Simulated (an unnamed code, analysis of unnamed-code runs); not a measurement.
# The vacancy V_H in MgH2 (P4_2/mnm) at charge +1, part 2 of 2

One charge state (+1) of a vacancy in MgH2 (P4_2/mnm), run in a cell of 72 host atoms with 1 H taken out.

unnamed code; plane-wave PAW DFT, r2SCAN; relaxation and single points of a defect supercell at fixed charge in a uniform background.

So far: The starting structure; Geometry, r2SCAN.

### Step 3. Single point on the relaxed structure

Level of this step: plane-wave PAW DFT, r2SCAN; single point of a charged defect supercell on the structure relaxed with r2SCAN (unnamed code).

This run also reports how far each state near the gap is spread.

qp1.point/input.yaml

```yaml
crystal:
  checkpoint: "../qp1.relax_smeared.run"
  host: checkpoint
total_charge: 1
basis:
  ecutwfc: 500
  xc_grid: 2
hamiltonian:
  xc: r2scan
kpoints:
  mp_grid: { grid: [1, 1, 1] }
scf:
  occupations: { method: fermi_dirac, width: 0.01 }
  max_iter: 80
output:
  forces: true
  eigenvalues: true
  charged_corrections:
    epsilon: [4.16, 4.16, 4.21]
    static_epsilon: [11.89, 11.89, 8.5]
    defect_position: [0.402304, 0.597696, 0.5]
  eigenstates: { localisation: true }
  populations: true
  band_densities: [{ bands: [v1, v1] }, { bands: [c1, c1] }]
  write_density: true
  write_potential: true
  volumetric_format: npy
checkpoint:
  read: "../qp1.relax_smeared.run"
  write: "../qp1.point.run"
  compress: false
  write_wavefunctions: false
  write_every: 100000
```

On the command line:

```
$ dft run input.yaml --threads 4 --pin off --max-ram 7536MiB --backend cpu --events-out ev --progress --plain --runs-dir out
```

Numbers of over 12 decimals in the logs are rounded to 6 here.

The program printed:

```text
[...]
crystal.checkpoint: the structure is that of <dir>, a `relax` run, at its step 5: its result, under r2scan at a charge of 1 e; 71 atoms read, 0 with a starting moment; crystal.structure_sha256 for this input is
[...]
Crystal: 71 atoms, lattice volume = 723.315 Å³
Basis set: ecut = 500 eV, 18333 PW (Γ), exchange–correlation on 144×144×144 points (8 copies of the dense FFT grid, shifted against one another)
Bands: 214, of which v1, the nominal top of the filled ones, is band 143 counted from 1 (142 counted from 0)
Symmetry: 1 space group operations
[...]
k-points: 1
[...]
SCF iter   1: F=—  HF=-47004.552346 eV  |F-HF|=—  |Δ(HF+E_count)|=         —  Δρ=5.65e-7  dr2=2.80e-9  dr2_τ=3.75e-11  ethr=3.11e-12  ⟨swp⟩=4.0  Hψ=500  notcnv=0
[...]
SCF iter   2: F=-47004.552346 eV  HF=-47004.552346 eV  |F-HF|=9.39e-10  |Δ(HF+E_count)|=   1.43e-9  Δρ=3.59e-7  dr2=1.14e-9  dr2_τ=1.50e-11  ethr=1.00e-12  ⟨swp⟩=6.0  Hψ=700  notcnv=0
SCF 1 converged in 2 iterations: F = -47004.552346 eV  dr2 = 1.14e-9
[...]
SCF converged after 2 iterations
Free energy (F): -47004.552346 eV
[...]
Internal energy: -47004.552346 eV  (E = F + TS)
E sigma→0 (E₀):  -47004.552346 eV
Fermi energy:    3.474333 eV
[...]
--- Forces (eV/Å), atoms counted from 1 ---
  atom   1  Mg     0.00033844    -0.00165078    -0.00092107
  atom   2  Mg     0.00273993    -0.00267849     0.00020385
  [... 22 atoms left out ...]
  atom  25  Mg     0.00375790    -0.00555787     0.00055774
  [... 1 atom left out ...]
  atom  27  H     -0.00045081    -0.00077325     0.00083355
  atom  28  H      0.00126141     0.00020273     0.00151063
  [... 3 atoms left out ...]
  atom  32  H     -0.00034211    -0.00236453    -0.00192533
  [... 1 atom left out ...]
  atom  34  H      0.00043520     0.00109657    -0.00055314
  [... 12 atoms left out ...]
  atom  47  H     -0.00174849     0.00271265     0.00114265
  [... 13 atoms left out ...]
  atom  61  Mg    -0.00073247     0.00113680    -0.00108160
  [... 2 atoms left out ...]
  atom  64  H      0.00222122    -0.00094269    -0.00179935
  [... 2 atoms left out ...]
  atom  67  Mg     0.00077718    -0.00104899     0.00135716
  [... 2 atoms left out ...]
  atom  70  H      0.00117466    -0.00061549     0.00164370
  [... 1 atom left out ...]
  max |Σ_I F_I| component: 2.97e-3 eV/Å
[...]
F Makov-Payne    = n/a  (the rows are of the electrons' constant alone; dft place-levels tells what screens the charge)
[...]
--- Band table (eV) ---
[...]
--- Löwdin populations: 71 sites ---
  site symbol       q [e]
     0     Mg      8.5150
     1     Mg      8.5115
  [... 22 atoms left out ...]
    24     Mg      8.5318
  [... 1 atom left out ...]
    26      H      1.7008
    27      H      1.7008
  [... 3 atoms left out ...]
    31      H      1.7008
  [... 1 atom left out ...]
    33      H      1.7007
  [... 12 atoms left out ...]
    46      H      1.6824
  [... 13 atoms left out ...]
    60     Mg      8.5340
  [... 2 atoms left out ...]
    63      H      1.6978
  [... 2 atoms left out ...]
    66     Mg      8.5340
  [... 2 atoms left out ...]
    69      H      1.6978
  [... 1 atom left out ...]
  spilling = 0.005292 (of n_electrons = 286.000000)
--- Band densities, each state counted as filled ---
  window                                       electrons  max residual (eV)  cut levels
  bands: [v1, v1]                               2.000000             2.4e-9           1
  bands: [c1, c1]                               2.000000             2.2e-5           0
```

Run time: 5.1 s. Hardware: 4 threads of Arm Neoverse V2, shared host; peak memory 1 GiB; 19 s of CPU time.

From eigenstates.tsv, first k-point; energies on the run's zero. The participation number counts the atoms that a state is spread over, of 71; bands count from 0.

```csv
spin,band,energy (eV),occupation,participation,largest share on,share
both,137,1.216,2.00,10.0,H5,0.17
both,138,1.253,2.00,34.3,H45,0.09
both,139,1.267,2.00,16.7,H32,0.09
both,140,1.292,2.00,17.1,H63,0.10
both,141,1.314,2.00,20.2,H6,0.08
both,142,1.315,2.00,17.1,H16,0.08
both,143,5.627,0.00,18.9,Mg67,0.11
both,144,6.894,0.00,58.1,H47,0.02
both,145,7.421,0.00,55.6,Mg36,0.03
both,146,7.432,0.00,35.3,H47,0.06
both,147,7.487,0.00,54.2,H39,0.03
```

Under r2SCAN at the zone centre alone, the highest filled state is spread over 17 of 71 atoms, and the lowest empty one, 4.31 eV above it, is spread over 19 of 71 atoms.

Valence electrons by atom (Löwdin), nearest atoms first, with the excess over far atoms of the same element, which can also hold differences between inequivalent host sites (the log counts sites from 0):

```csv
atom,distance from the centre (Å),electrons,excess
Mg67,2.20,8.534,0.023
Mg61,2.21,8.534,0.023
Mg25,2.22,8.532,0.021
H47,2.38,1.682,-0.023
H34,2.65,1.701,-0.005
H27,2.65,1.701,-0.005
H32,2.65,1.701,-0.005
H28,2.65,1.701,-0.005
```

Smooth density of the highest filled band in the ab plane at fractional z = 0.500, through the centre, with atoms of Mg and H within 0.45 Å of it.

Ten steps, logarithmic in the rise over the least value, from '0' (0.000 Å⁻³) to '9' (0.066 Å⁻³), each cell a mean:
```
0000000000013577642100000
0000000000014699853100000
0000000000014699864210000
0000000000013577653100000
0000000000002345532200000
0000000000000123322310000
0000000000000011112311110
0000000000000000000112221
0000000000000000000123432
0000000000000000000123442
0121100000000000000012320
2444310000000000000011100
4676531000000000000000002
5898642100000000000000003
5899642100000000000000003
4677642100000000000000002
3455422100000000000000001
1233223200000000000000000
0111122211110000000000000
0000001122211000000000000
0000000123421000000000000
0000000124531000000000000
0000000123310012100000000
0000000011001344321000000
```
Columns run along a (9.0 Å), rows up along b (9.0 Å). Atoms in or near the plane, at fractional coordinates: Mg at (0.25, 0.25), H at (0.40, 0.10), H at (0.09, 0.40), Mg at (0.23, 0.77), H at (0.09, 0.91), Mg at (0.75, 0.25), H at (0.90, 0.10), H at (0.59, 0.41), Mg at (0.75, 0.75), H at (0.90, 0.60), H at (0.60, 0.91).

Smooth density of the lowest empty band in the ab plane at fractional z = 0.500, through the centre, with atoms of Mg and H within 0.45 Å of it.

Ten steps, logarithmic in the rise over the least value, from '_' (0.00 Å⁻³) to '@' (0.11 Å⁻³), each cell a mean:
```
......____________........__..::::....________....
....______..______......__..--==--::..____........
..____......____............::==--::..__..........
____......::....::------::....::::....__..........
____....::++==--++++++++==--..__......__..........
____..__::++__++######**++==--..__....____........
________..--++##%%%%%%####**++--......____........
..____..--++##%%@@@@@@%%%%##**==::________::--::::
......::--**##%%@@@@@@@@@@%%**==::______..--++==--
::....::==++##%%@@@@@@@@@@%%##++::______..--**++==
::....::--++**%%%%@@@@@@@@%%##==..__..____::====--
..____..::==**##%%@@@@@@@@%%**::..::::..__..::::::
__........--++**##%%%%%%%%**----====--::..__......
..::--::..::--++****##**++--++##**++==--::..______
..--==--..__::--========::--##%%##**++==::..______
..::--::..__......::::....==**####**++==::....__..
......::........______..::--++****++--::..........
__..............______..::--==++++==::--..........
________________________..::------::::--::::::....
____................::..__....::::....::------::..
__..............::====--..____........::--==++==::
__............::--++**==::..______......::==++==::
__..............::==++==::..______........::--::..
..........____....::--::..____........__......____
```
Columns run along a (9.0 Å), rows up along b (9.0 Å). Atoms in or near the plane, at fractional coordinates: Mg at (0.25, 0.25), H at (0.40, 0.10), H at (0.09, 0.40), Mg at (0.23, 0.77), H at (0.09, 0.91), Mg at (0.75, 0.25), H at (0.90, 0.10), H at (0.59, 0.41), Mg at (0.75, 0.75), H at (0.90, 0.60), H at (0.60, 0.91).

Valence density in the ab plane at fractional z = 0.500, through the centre, with atoms of Mg and H within 0.45 Å of it. It is the smooth field of the valence electrons, not physical close to the nuclei.

Values in e/Å³, 13 rows by 16 columns, each cell a mean:
```
 0  1  0  0  0  0  0  0  0  1  0  0  0  0  0  0
 0  1  0  0  0  0  0  0  0  1  1  0  0  0  0  0
 0  0  1 13  7  0  0  0  0  0  0  5  8  1  0  0
 0  0  0  6  3  0  0  0  0  0  0  6 11  1  0  0
 0  0  0  0  0  0  0  0  0  0  0  0  0  0  1  0
 0  0  0  0  0  0  0  0  0  0  0  0  0  0  1  0
 0  0  0  0  0  0  0  0  0  0  0  0  0  0  0  0
 0  1  1  0  0  0  0  0  0  1  0  0  0  0  0  0
 0  0  0  1  1  0  0  0  0  0  0  1  1  0  0  0
 0  0  0  9 15  1  0  0  0  0  0  8 15  1  0  0
 0  0  0  2  3  0  0  0  0  0  0  2  3  0  0  0
 0  0  0  0  0  0  1  0  0  0  0  0  0  0  1  0
 0  0  0  0  0  0  0  0  0  0  0  0  0  0  0  0
```
Columns run along a (9.0 Å), rows up along b (9.0 Å). Atoms in or near the plane, at fractional coordinates: Mg at (0.25, 0.25), H at (0.40, 0.10), H at (0.09, 0.40), Mg at (0.23, 0.77), H at (0.09, 0.91), Mg at (0.75, 0.25), H at (0.90, 0.10), H at (0.59, 0.41), Mg at (0.75, 0.75), H at (0.90, 0.60), H at (0.60, 0.91).

From the caveats of place-levels on the r2SCAN run of this state at the zone centre alone, each cut to its opening words:

- charge +1: its only k-point is the zone centre, where a defect's energies can be off by tenths of an eV or more
- charge +1: its displacements don't fall off away from the defect: farther atoms stand 0.048 Å off the host's places

### Step 4. Outcome

| Property | Result |
| --- | --- |
| charge | +1 |
| total moment | none, the run has no spin polarisation |
| energy gained in the first finished relaxation of this state as set up | 1.39 eV, from the randomly displaced start |
| largest displacement from the ideal sites | 0.30 Å |
| atoms nearest to the centre | Mg 2.20, Mg 2.21, Mg 2.22, H 2.38, H 2.65, H 2.65, H 2.65, H 2.65, H 2.67, H 2.67, H 2.68, H 2.68 Å |
| correction by place-levels, image charge and alignment (r2SCAN) | 0.19 eV |
| highest filled state at the first k-point | spread over 17 of 71 atoms |
| lowest empty state at the first k-point | 4.31 eV above it, spread over 19 of 71 atoms |

What this shows: At charge +1 the cell relaxes by 1.39 eV from its start (a figure that depends in part on that start) in its first finished relaxation; after the last one (r2SCAN) atoms stand up to 0.30 Å from the ideal sites; at the first k-point the highest filled state is spread over 17 of 71 atoms and the lowest empty one lies 4.31 eV above it. place-levels (r2SCAN) holds charge +1 at 0 μB, and puts (+1/0) at 2.88 eV above the valence top, with a gap of 4.37 eV. The energy fell by 1.387 eV from the randomly displaced start; against the sites as typed, Mg25 ends farthest off, by 0.30 Å, once the mean shift is taken out. Against a neutral run at the same places, place-levels reads the difference in charge as narrow (0.97 Å where it is widest against the cell, wide from 1.55 Å); the carrier so read can be that of either run. Keep in mind: sampling at the zone centre alone can move energies of charged and open-shell states by tenths of an eV or more in cells of this size; the images are only 9.0 Å apart; r2SCAN makes the gap too small and tends to spread out bound carriers.

[Logs are printed without paths, hosts, clocks, repeated set-up lines and the standing remarks that a program may print on its own settings, such as how far it seeks lower states.]

[Hosts, paths, dates, database ids (printed as entryN), source tags and the programs' standing remarks are cut or masked in the printed files.]

[A defect's name tells the site on which it was built; relaxed atoms can leave that site.]

[For some hosts the program warned that the k-mesh of the response run may be too coarse for force constants and the static dielectric constant; such warnings are not shown here.]
